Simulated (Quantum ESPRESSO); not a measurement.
# CaF2 (Fm-3m): a volume series of phonon spectra, part 3 of 8

Wanted: mode Grüneisen parameters of CaF2 and a free-energy fit over volumes.

Experimental results on record:
- heat capacity C_P per formula unit 68.7 J/mol/K near room temperature (given in “High-Throughput Prediction of Finite-Temperature Properties using the Quasi-Harmonic Approximation”, 2016, arXiv:1603.06924)

Quantum ESPRESSO 7.5; DFT PBE, scalar-relativistic, plane waves, GBRV ultrasoft pseudopotentials.

So far. Step 2 (Probe on a coarse mesh): The start is under 2.1 GPa at this level and looks like an insulator or semiconductor on this mesh. Step 3 (Finding the static equilibrium): After the last step pw.x solved the final cell once more on a basis chosen for it, which moves the energy without moving the atoms.

## Step 4: Ground state at this cell

A tight ground state at this cell gives the energy of this member; its pressure is the stress at this cutoff, which can carry an offset from the finite basis.

scf.in

```
&control
   calculation = 'scf'
   prefix = 'x'
   outdir = './tmp'
   pseudo_dir = './pseudo'
   tprnfor = .true.
   tstress = .true.
/
&system
   ibrav = 0
   nat = 3
   ntyp = 2
   ecutwfc = 45.0
   ecutrho = 270.0
   occupations = 'fixed'
   nbnd = 14
/
&electrons
   conv_thr = 1.0d-12
   mixing_beta = 0.7
   electron_maxstep = 100
/
ATOMIC_SPECIES
 Ca     40.0780  Ca.upf
 F      18.9984  F.upf
CELL_PARAMETERS angstrom
     0.000000000    2.754316195    2.754316195
     2.754316195    0.000000000    2.754316195
     2.754316195    2.754316195    0.000000000
ATOMIC_POSITIONS crystal
 Ca     0.000000000   0.000000000   0.000000000
 F      0.250000000   0.250000000   0.250000000
 F      0.750000000   0.750000000   0.750000000
K_POINTS automatic
 8 8 8 0 0 0
```

Command:

```bash
$ OMP_NUM_THREADS=1 mpirun -n 4 pw.x -nk 4 -in scf.in > scf.out
```

The program printed:

```text
[banner, memory and clock lines left out]
Program PWSCF v.7.5

     Message from routine setup:
     using ibrav=0 with symmetry is DISCOURAGED, use correct ibrav instead

     G-vector sticks info

     bravais-lattice index     =            0
     lattice parameter (alat)  =       7.3608  a.u.
     unit-cell volume          =     282.0123 (a.u.)^3
     number of atoms/cell      =            3
     number of atomic types    =            2
     number of electrons       =        24.00
     number of Kohn-Sham states=           14
     kinetic-energy cutoff     =      45.0000  Ry
     charge density cutoff     =     270.0000  Ry
     scf convergence threshold =      1.0E-12
     mixing beta               =       0.7000
     number of iterations used =            8  plain     mixing
     Exchange-correlation=  SLA  PW   PBX  PBC
                           (   1   4   3   4   0   0   0)

     celldm(1)=   7.360845  celldm(2)=   0.000000  celldm(3)=   0.000000
     celldm(4)=   0.000000  celldm(5)=   0.000000  celldm(6)=   0.000000

     crystal axes: (cart. coord. in units of alat)
               a(1) = (   0.000000   0.707107   0.707107 )
               a(2) = (   0.707107   0.000000   0.707107 )
               a(3) = (   0.707107   0.707107   0.000000 )

     reciprocal axes: (cart. coord. in units 2 pi/alat)
               b(1) = ( -0.707107  0.707107  0.707107 )
               b(2) = (  0.707107 -0.707107  0.707107 )
               b(3) = (  0.707107  0.707107 -0.707107 )

     PseudoPot. # 1 for Ca read from file:
     ./pseudo/Ca.upf
     Pseudo is Ultrasoft + core correction, Zval = 10.0
     Using radial grid of  845 points,  6 beta functions with:
                l(1) =   0
                l(2) =   0
                l(3) =   1
                l(4) =   1
                l(5) =   2
                l(6) =   2
     Q(r) pseudized with  8 coefficients,  rinner =    1.500   1.500   1.500
                                                       1.500   1.500

     PseudoPot. # 2 for F  read from file:
     ./pseudo/F.upf
     Pseudo is Ultrasoft, Zval =  7.0
     Using radial grid of  799 points,  4 beta functions with:
                l(1) =   0
                l(2) =   0
                l(3) =   1
                l(4) =   1
     Q(r) pseudized with  8 coefficients,  rinner =    0.950   0.950   0.950

     atomic species   valence    mass     pseudopotential
     Ca               10.00    40.07800     Ca( 1.00)
     F                 7.00    18.99840     F ( 1.00)

     48 Sym. Ops., with inversion, found

   Cartesian axes

     site n.     atom                  positions (alat units)
         1        Ca     tau(   1) = (   0.0000000   0.0000000   0.0000000  )
         2        F      tau(   2) = (   0.3535534   0.3535534   0.3535534  )
         3        F      tau(   3) = (   1.0606602   1.0606602   1.0606602  )

     number of k points=    29
                       cart. coord. in units 2pi/alat
        k(    1) = (   0.0000000   0.0000000   0.0000000), wk =   0.0039062
        k(    2) = (   0.0883883   0.0883883  -0.0883883), wk =   0.0312500
        k(    3) = (   0.1767767   0.1767767  -0.1767767), wk =   0.0312500
        k(    4) = (   0.2651650   0.2651650  -0.2651650), wk =   0.0312500
        k(    5) = (  -0.3535534  -0.3535534   0.3535534), wk =   0.0156250
        k(    6) = (   0.1767767   0.0000000   0.0000000), wk =   0.0234375
        k(    7) = (   0.2651650   0.0883883  -0.0883883), wk =   0.0937500
        k(    8) = (   0.3535534   0.1767767  -0.1767767), wk =   0.0937500
        k(    9) = (  -0.2651650  -0.4419417   0.4419417), wk =   0.0937500
        k(   10) = (  -0.1767767  -0.3535534   0.3535534), wk =   0.0937500
        k(   11) = (  -0.0883883  -0.2651650   0.2651650), wk =   0.0937500
        k(   12) = (   0.0000000  -0.1767767   0.1767767), wk =   0.0468750
        k(   13) = (   0.3535534   0.0000000   0.0000000), wk =   0.0234375
        k(   14) = (   0.4419417   0.0883883  -0.0883883), wk =   0.0937500
        k(   15) = (  -0.1767767  -0.5303301   0.5303301), wk =   0.0937500
        k(   16) = (  -0.0883883  -0.4419417   0.4419417), wk =   0.0937500
[...]
k(   22) = (   0.3535534   0.1767767   0.0000000), wk =   0.0937500
        k(   23) = (  -0.2651650  -0.4419417   0.6187184), wk =   0.1875000
        k(   24) = (  -0.1767767  -0.3535534   0.5303301), wk =   0.0937500
        k(   25) = (  -0.1767767  -0.5303301   0.7071068), wk =   0.0937500
        k(   26) = (  -0.0883883  -0.4419417   0.6187184), wk =   0.1875000
        k(   27) = (   0.0000000  -0.3535534   0.5303301), wk =   0.0937500
        k(   28) = (  -0.7071068   0.1767767  -0.0000000), wk =   0.0468750
        k(   29) = (  -0.7071068   0.3535534   0.0000000), wk =   0.0234375

     Dense  grid:    21187 G-vectors     FFT dimensions: (  40,  40,  40)

     Smooth grid:    11575 G-vectors     FFT dimensions: (  32,  32,  32)

     Check: negative core charge=   -0.000001

     Initial potential from superposition of free atoms

     starting charge      23.9945, renormalised to      24.0000
     Starting wfcs are   18 randomized atomic wfcs

     per-process dynamical memory:    22.5 Mb

     Self-consistent Calculation

     iteration #  1     ecut=    45.00 Ry     beta= 0.70
     Davidson diagonalization with overlap
     ethr =  1.00E-02,  avg # of iterations =  1.9

     total energy              =    -172.55398735 Ry
     estimated scf accuracy    <       0.34910006 Ry

     iteration #  2     ecut=    45.00 Ry     beta= 0.70
     Davidson diagonalization with overlap
     ethr =  1.45E-03,  avg # of iterations =  3.0

     total energy              =    -172.63006671 Ry
     estimated scf accuracy    <       0.38705179 Ry

     iteration #  3     ecut=    45.00 Ry     beta= 0.70
     Davidson diagonalization with overlap
     ethr =  1.45E-03,  avg # of iterations =  2.0

     total energy              =    -172.70809942 Ry
     estimated scf accuracy    <       0.00198845 Ry

     iteration #  4     ecut=    45.00 Ry     beta= 0.70
     Davidson diagonalization with overlap
     ethr =  8.29E-06,  avg # of iterations =  5.0

     total energy              =    -172.70933149 Ry
     estimated scf accuracy    <       0.00254983 Ry

     iteration #  5     ecut=    45.00 Ry     beta= 0.70
     Davidson diagonalization with overlap
     ethr =  8.29E-06,  avg # of iterations =  2.2

     total energy              =    -172.70978604 Ry
     estimated scf accuracy    <       0.00001810 Ry

     iteration #  6     ecut=    45.00 Ry     beta= 0.70
     Davidson diagonalization with overlap
     ethr =  7.54E-08,  avg # of iterations =  5.1

     total energy              =    -172.70980043 Ry
     estimated scf accuracy    <       0.00002392 Ry

     iteration #  7     ecut=    45.00 Ry     beta= 0.70
     Davidson diagonalization with overlap
     ethr =  7.54E-08,  avg # of iterations =  2.0

     total energy              =    -172.70980509 Ry
     estimated scf accuracy    <       0.00000014 Ry

     iteration #  8     ecut=    45.00 Ry     beta= 0.70
     Davidson diagonalization with overlap
     ethr =  5.71E-10,  avg # of iterations =  4.0

     total energy              =    -172.70980515 Ry
     estimated scf accuracy    <       0.00000008 Ry

     iteration #  9     ecut=    45.00 Ry     beta= 0.70
     Davidson diagonalization with overlap
     ethr =  3.17E-10,  avg # of iterations =  2.0

     total energy              =    -172.70980517 Ry
     estimated scf accuracy    <          7.2E-10 Ry

     iteration # 10     ecut=    45.00 Ry     beta= 0.70
     Davidson diagonalization with overlap
     ethr =  2.99E-12,  avg # of iterations =  4.0

     total energy              =    -172.70980517 Ry
     estimated scf accuracy    <          1.1E-09 Ry

     iteration # 11     ecut=    45.00 Ry     beta= 0.70
     Davidson diagonalization with overlap
     ethr =  2.99E-12,  avg # of iterations =  2.0

     total energy              =    -172.70980517 Ry
     estimated scf accuracy    <          7.1E-12 Ry

     iteration # 12     ecut=    45.00 Ry     beta= 0.70
     Davidson diagonalization with overlap
     ethr =  1.00E-13,  avg # of iterations =  3.5

     End of self-consistent calculation

          k = 0.0000 0.0000 0.0000 (  1459 PWs)   bands (ev):

   -33.0440 -16.7404 -16.0096 -13.9770 -13.9770 -13.9770   1.1007   1.1007
     1.1007   2.8753   2.8753   2.8753  10.2666  12.1928

          k = 0.0884 0.0884-0.0884 (  1429 PWs)   bands (ev):

   -33.0398 -16.7785 -16.0464 -13.9824 -13.9824 -13.9110   1.1677   1.1677
     1.2197   2.7005   2.8065   2.8065  10.6611  12.2229

          k = 0.1768 0.1768-0.1768 (  1423 PWs)   bands (ev):

   -33.0297 -16.8427 -16.1662 -13.9955 -13.9955 -13.7457   1.3445   1.3445
     1.5017   2.3335   2.6303   2.6303  11.5613  12.2951

          k = 0.2652 0.2652-0.2652 (  1429 PWs)   bands (ev):

   -33.0195 -16.8663 -16.3269 -14.0086 -14.0086 -13.5760   1.5609   1.5609
     1.7725   2.0251   2.4212   2.4212  12.3663  12.3663

          k =-0.3536-0.3536 0.3536 (  1458 PWs)   bands (ev):

   -33.0153 -16.8595 -16.4095 -14.0140 -14.0140 -13.5051   1.6789   1.6789
     1.8706   1.9204   2.3082   2.3082  12.3952  12.3952

          k = 0.1768 0.0000 0.0000 (  1427 PWs)   bands (ev):

   -33.0384 -16.7945 -16.0525 -13.9905 -13.9905 -13.8791   1.1431   1.1431
     1.3595   2.4499   2.8840   2.8840  10.7913  12.1498

          k = 0.2652 0.0884-0.0884 (  1430 PWs)   bands (ev):

   -33.0303 -16.8529 -16.1389 -14.0055 -13.9853 -13.7606   1.2425   1.2509
     1.6751   2.0450   2.7891   2.8196  11.4804  12.1816

          k = 0.3536 0.1768-0.1768 (  1440 PWs)   bands (ev):

   -33.0201 -16.8760 -16.3059 -14.0186 -13.9601 -13.6233   1.4013   1.4246
     1.7124   2.0424   2.5965   2.6402  11.9077  12.4932

          k =-0.2652-0.4419 0.4419 (  1444 PWs)   bands (ev):

   -33.0139 -16.8438 -16.4582 -14.0221 -13.9423 -13.5401   1.4133   1.6232
     1.6364   2.2632   2.3964   2.4995  12.0436  12.4835

          k =-0.1768-0.3536 0.3536 (  1434 PWs)   bands (ev):

   -33.0153 -16.8429 -16.4365 -14.0141 -13.9392 -13.5689   1.3246   1.7280
     1.7587   2.1226   2.2203   2.6670  12.0588  12.4003

          k =-0.0884-0.2652 0.2652 (  1427 PWs)   bands (ev):

   -33.0235 -16.8590 -16.2676 -13.9992 -13.9527 -13.6923   1.2278   1.5763
     1.8118   1.9927   2.3595   2.8312  11.8681  12.2915

          k = 0.0000-0.1768 0.1768 (  1432 PWs)   bands (ev):

   -33.0336 -16.8235 -16.1133 -13.9860 -13.9782 -13.8276   1.1591   1.3263
     1.4564   2.3762   2.6078   2.8939  11.2082  12.2178

          k = 0.3536 0.0000 0.0000 (  1427 PWs)   bands (ev):

   -33.0249 -16.9128 -16.1542 -14.0232 -14.0232 -13.6519   1.2669   1.2669
     1.5628   2.0284   2.8775   2.8775  11.6308  12.4383

          k = 0.4419 0.0884-0.0884 (  1430 PWs)   bands (ev):

   -33.0168 -16.9455 -16.2668 -14.0381 -13.9936 -13.5522   1.1808   1.3779
     1.3868   2.4203   2.7901   2.7934  11.5775  12.7225

          k =-0.1768-0.5303 0.5303 (  1439 PWs)   bands (ev):

   -33.0106 -16.8869 -16.4634 -14.0416 -13.8912 -13.5343   1.0170   1.4450
     1.5689   2.5736   2.6545   2.7349  11.5942  12.7097

          k =-0.0884-0.4419 0.4419 (  1444 PWs)   bands (ev):

   -33.0100 -16.7633 -16.6221 -14.0318 -13.7884 -13.6137   1.0399   1.4799
     1.7957   2.2624   2.5053   2.8838  11.6817  12.5755

          k = 0.0000-0.3536 0.3536 (  1456 PWs)   bands (ev):

[...]
k = 0.5303-0.0000 0.0000 (  1431 PWs)   bands (ev):

[...]
k =-0.0884-0.6187 0.6187 (  1438 PWs)   bands (ev):

[...]
k = 0.0000-0.5303 0.5303 (  1448 PWs)   bands (ev):

[...]
k =-0.7071 0.0000 0.0000 (  1428 PWs)   bands (ev):

[...]
k = 0.3536 0.1768 0.0000 (  1432 PWs)   bands (ev):

   -33.0221 -16.8878 -16.2527 -14.0147 -13.9544 -13.6667   1.2162   1.4692
[...]
k =-0.2652-0.4419 0.6187 (  1438 PWs)   bands (ev):

   -33.0140 -16.8577 -16.4448 -14.0294 -13.8686 -13.6055   1.2208   1.3662
[...]
k =-0.1768-0.3536 0.5303 (  1440 PWs)   bands (ev):

   -33.0106 -16.7944 -16.5772 -14.0360 -13.8250 -13.5850   1.2257   1.2773
[...]
k =-0.1768-0.5303 0.7071 (  1436 PWs)   bands (ev):

   -33.0106 -16.9449 -16.3834 -14.0533 -13.9373 -13.4985   0.9195   1.3163
     1.6110   2.5884   2.7565   2.8560  11.4686  12.7945

          k =-0.0884-0.4419 0.6187 (  1439 PWs)   bands (ev):

   -33.0072 -16.8437 -16.5740 -14.0590 -13.8009 -13.5506   0.8894   1.2403
     1.8396   2.3527   2.8098   2.9525  11.4967  12.7452

          k = 0.0000-0.3536 0.5303 (  1447 PWs)   bands (ev):

   -33.0086 -16.7552 -16.6529 -14.0479 -13.6979 -13.6697   1.0413   1.2063
     2.0673   2.0685   2.7037   2.9386  11.5929  12.6285

          k =-0.7071 0.1768-0.0000 (  1428 PWs)   bands (ev):

   -33.0058 -16.9667 -16.4354 -14.0701 -13.9318 -13.4285   0.6489   1.3625
     1.6838   2.5764   2.8142   3.0898  11.3162  12.5935

          k =-0.7071 0.3536 0.0000 (  1448 PWs)   bands (ev):

   -33.0058 -16.7250 -16.7250 -14.0711 -13.6556 -13.6556   0.9402   1.0561
     2.1126   2.1126   2.8609   3.0401  11.4903  12.7443

     highest occupied, lowest unoccupied level (ev):     3.1267   10.2666

!    total energy              =    -172.70980517 Ry
     estimated scf accuracy    <          2.2E-13 Ry

     The total energy is the sum of the following terms:
     one-electron contribution =     -69.87024253 Ry
     hartree contribution      =      47.03588233 Ry
     xc contribution           =     -30.83974719 Ry
     ewald contribution        =    -119.03569778 Ry

     convergence has been achieved in  12 iterations

     Forces acting on atoms (cartesian axes, Ry/au):

     atom    1 type  1   force =    -0.00000000   -0.00000000    0.00000000
     atom    2 type  2   force =     0.00000000    0.00000000    0.00000000
     atom    3 type  2   force =    -0.00000000   -0.00000000   -0.00000000

     Total force =     0.000000     Total SCF correction =     0.000000

     Computing stress (Cartesian axis) and pressure

          total   stress  (Ry/bohr**3)                   (kbar)     P=        0.15
   0.00000103  -0.00000000   0.00000000            0.15       -0.00        0.00
  -0.00000000   0.00000103   0.00000000           -0.00        0.15        0.00
   0.00000000   0.00000000   0.00000103            0.00        0.00        0.15

     XML data file, charge density, pseudopotentials, collected wavefunctions
```

Wall time 7.1 s (4 MPI ranks of Arm Neoverse N1, shared host).

On a basis chosen for the relaxed cell the pressure is 0.015 GPa, small enough for phonons.

(Part 3 of 8 ends here.)

[Logs are printed without paths, hosts, clocks, repeated set-up lines and the standing remarks that a program may print on its own settings, such as how far it seeks lower states.]

[Hosts, paths, dates, database ids (printed as entryN), source tags and the programs' standing remarks are cut or masked in the printed files.]

[A step with changed settings may run another functional than the one named; its input shows which.]

[Of the runs on displaced cells, only some may be shown.]
